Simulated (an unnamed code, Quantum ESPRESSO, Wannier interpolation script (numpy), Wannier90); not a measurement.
# CrSe2: intrinsic Hall effects, part 4 of 4

Wanted: a Wannier model of CrSe2 with spin–orbit coupling, checked against the run, and its Hall response.

Quantum ESPRESSO and Wannier90; PBE, plane waves, spinors with spin–orbit coupling; Wannier interpolation.

So far. Step 10 (Berry-phase sums): On the meshes from coarse to fine the spin Hall component z:xy at 300 K reads 206, 207 and 209 (hbar/e) S/cm. The last step changes it by under 1 %, so at the Fermi energy the sum has settled for this model.

### Step 11. Spin Hall conductivity by postw90

Level of this step: PBE plane-wave DFT on spinors with spin-orbit coupling, PseudoDojo norm-conserving fully relativistic potentials; Wannier interpolation, rigid bands, intrinsic parts; majority spin along the axis (Wannier90).

postw90 gives one component by its own formula, as a check of size and sign.

w.win

```
(the same file with)
berry = true
berry_task = shc
shc_method = qiao
berry_kmesh = 25 25 15
shc_alpha = 1
shc_beta = 2
shc_gamma = 3
kubo_adpt_smr = false
kubo_smr_fixed_en_width = 0.05
fermi_energy_min = 9.0946
fermi_energy_max = 11.0946
fermi_energy_step = 0.1
```

On the command line:

```sh
$ OMP_NUM_THREADS=1 mpirun -n 4 postw90.x w > shc.out
```

What it wrote:

```text
[excerpt: banners, tables of k-points and intermediate centres left out]
                                    SYSTEM
                                    ------
                              Lattice Vectors (Ang)
                    a_1     3.528066   0.000000   0.000000
                    a_2    -1.764033   3.055395   0.000000
                    a_3     0.000000   0.000000   5.773027
                   Unit Cell Volume:      62.23111  (Ang^3)
                        Reciprocal-Space Vectors (Ang^-1)
                    b_1     1.780915   1.028212  -0.000000
                    b_2     0.000000   2.056424   0.000000
                    b_3     0.000000  -0.000000   1.088369
 *----------------------------------------------------------------------------*
 |   Site       Fractional Coordinate          Cartesian Coordinate (Ang)     |
 +----------------------------------------------------------------------------+
 | cr   1   0.00000   0.00000   0.00000   |    0.00000   0.00000   0.00000    |
 | se   1   0.66667   0.33333   0.75285   |    1.76403   1.01846   4.34623    |
 | se   2   0.33333   0.66667   0.24715   |   -0.00000   2.03693   1.42680    |
 *----------------------------------------------------------------------------*
 *-------------------------------- POSTW90 -----------------------------------*
 |  Number of Wannier Functions               :                28             |
 |  Number of electrons per state             :                 1             |
 |  Scissor shift applied to conduction bands :             0.000             |
 |  Number of valence bands                   :       not defined             |
 |  Fermi energy     :      21 steps from    9.095 to   11.095 eV             |
 |  Output verbosity (1=low, 5=high)          :                 1             |
[... cut ...]
 +----------------------------------------------------------------------------+
 | Completeness relation is fully satisfied [Eq. (B1), PRB 56, 12847 (1997)]  |
 +----------------------------------------------------------------------------+
 |                  b_k Vectors (Ang^-1) and Weights (Ang^2)                  |
 |                  ----------------------------------------                  |
 |            No.         b_k(x)      b_k(y)      b_k(z)        w_b           |
 |            ---        --------------------------------     --------        |
 +----------------------------------------------------------------------------+
 |                           b_k Directions (Ang^-1)                          |
 |                           -----------------------                          |
 |            No.           x           y           z                         |
 |            ---        --------------------------------                     |
 +----------------------------------------------------------------------------+
 Reading restart information from file w.chk :
 written on   at 20:15:01 ... done
 Reading overlaps from w.mmn in get_AA_R
 Reading spin matrices from w.spn in get_SS_R : Created
 Reading spin matrices from w.spn in get_SHC_R : Created
 Reading overlaps from w.mmn in get_SHC_R
 Properties calculated in module  b e r r y
   * Spin Hall Conductivity
     Qiao's SHC (Phys.Rev.B 98.214402)
     Fermi energy scan
 Calculation started
   k-points       wall      diff
 Interpolation grid: 25 25 15
 Using fixed smearing
       fixed smearing width    0.050 eV
 Output data files related to Spin Hall conductivity:
   * w-shc-fermiscan.dat
 All done: postw90 exiting
```

T = 0 K, mesh [25, 25, 15]. The spin Hall conductivity, z:xy by shift of the Fermi energy, zero at the Fermi energy typed for the model:

| shift of the Fermi energy (eV) | spin Hall conductivity, z:xy ((hbar/e) S/cm) |
| --- | --- |
| -1.000 | -337 |
| -0.900 | -0.6 |
| -0.800 | 208 |
| -0.700 | 248 |
| -0.600 | 177 |
| -0.500 | 183 |
| -0.400 | 157 |
| -0.300 | 44.7 |
| -0.200 | 89.5 |
| -0.100 | 87.4 |
| 0.000 | 216 |
| 0.100 | 125 |
| 0.200 | 249 |
| 0.300 | 175 |
| 0.400 | 50.8 |
| 0.500 | 0.7 |
| 0.600 | 160 |
| 0.700 | 219 |
| 0.800 | 243 |
| 0.900 | 117 |
| 1.000 | 3.3 |

The scan is centred on the Fermi energy typed for the model. At zero temperature and on this coarse mesh it is a rough check: at zero shift it gives 216, and the dense sum at 300 K gave 209 for this component. The two also damp close pairs of states differently (0.05 and 0.02 eV), which matters where spin–orbit splittings are that small.

### Step 12. A check by hand

The volume an atom is 20.74 Å³, and its cube root, d = 2.75 Å, serves as a length scale. One conductance quantum over that length gives (e²/h)/d = 3.874×10⁻⁵ S / 2.75×10⁻⁸ cm = 1409 S/cm. The computed 238 S/cm is 0.17 of that. For a sample with a resistivity of 50 μΩ cm (σ = 2×10⁴ S/cm, a value assumed for the example) the Hall angle would be 238/20000 = 1.2 %.

### Step 13. Outcome

| Item | Value |
| --- | --- |
| state | ferromagnetic |
| anomalous Hall conductivity at 300 K (yz, zx, xy) | 0, 0, 238 S/cm |
| anomalous Nernst conductivity at 300 K (yz, zx, xy) | 0, 0, 0.7 A/(m K) |
| spin Hall conductivity z:xy (spin:current,field) at 300 K | 209 (hbar/e) S/cm |
| Wannier functions | 28, miss along the path 15 meV r.m.s. near the Fermi energy |

At 300 K the intrinsic Hall conductivity along the spin axis is 238 S/cm. The spin Hall conductivity z:xy is 209 (hbar/e) S/cm. A shift of the Fermi energy by ±0.1 eV moves the largest component between 148 and 362 S/cm, so doping, disorder or another functional can change it much. The Nernst value follows the slope of the Hall curve: the Mott formula on that slope gives 0.71 A/(m K) against 0.7 from the full integral. The curvature is concentrated in small spots (up to 675 Å² on the map), which is why the sums need dense meshes. The search found 9 touching points with a Chern number within 0.2 eV of the Fermi energy; their charges sum to -1, so the list is not whole. In the results only the spin Hall component with the spin along the moments is given; where spin–orbit splittings are small, it also hangs on the damping of close pairs (0.02 eV here). Only the intrinsic part is computed; wherever there are carriers, scattering adds side-jump and skew parts of either sign. The typed magnetic state was kept; it was not shown to be the lowest, and a real sample may order otherwise. The cell comes from a database of computed structures and need not be a phase that has been made.

[Logs and program files are shortened in this print: banners, set-up blocks, solver, clock and traceback lines can be left out without a mark of their own.]

[Logs are printed without paths, hosts, clocks, repeated set-up lines and the standing remarks that a program may print on its own settings, such as how far it seeks lower states.]

[Hosts, paths, dates, database ids (printed as entryN), source tags and the programs' standing remarks are cut or masked in the printed files.]

[Where a cell is said to come from a database of computed structures, the database is the Materials Project.]

[Lattice constants of own cells that a recipe calls measured were typed without a cited source.]

[This study's Quantum ESPRESSO runs used version 7.5.]
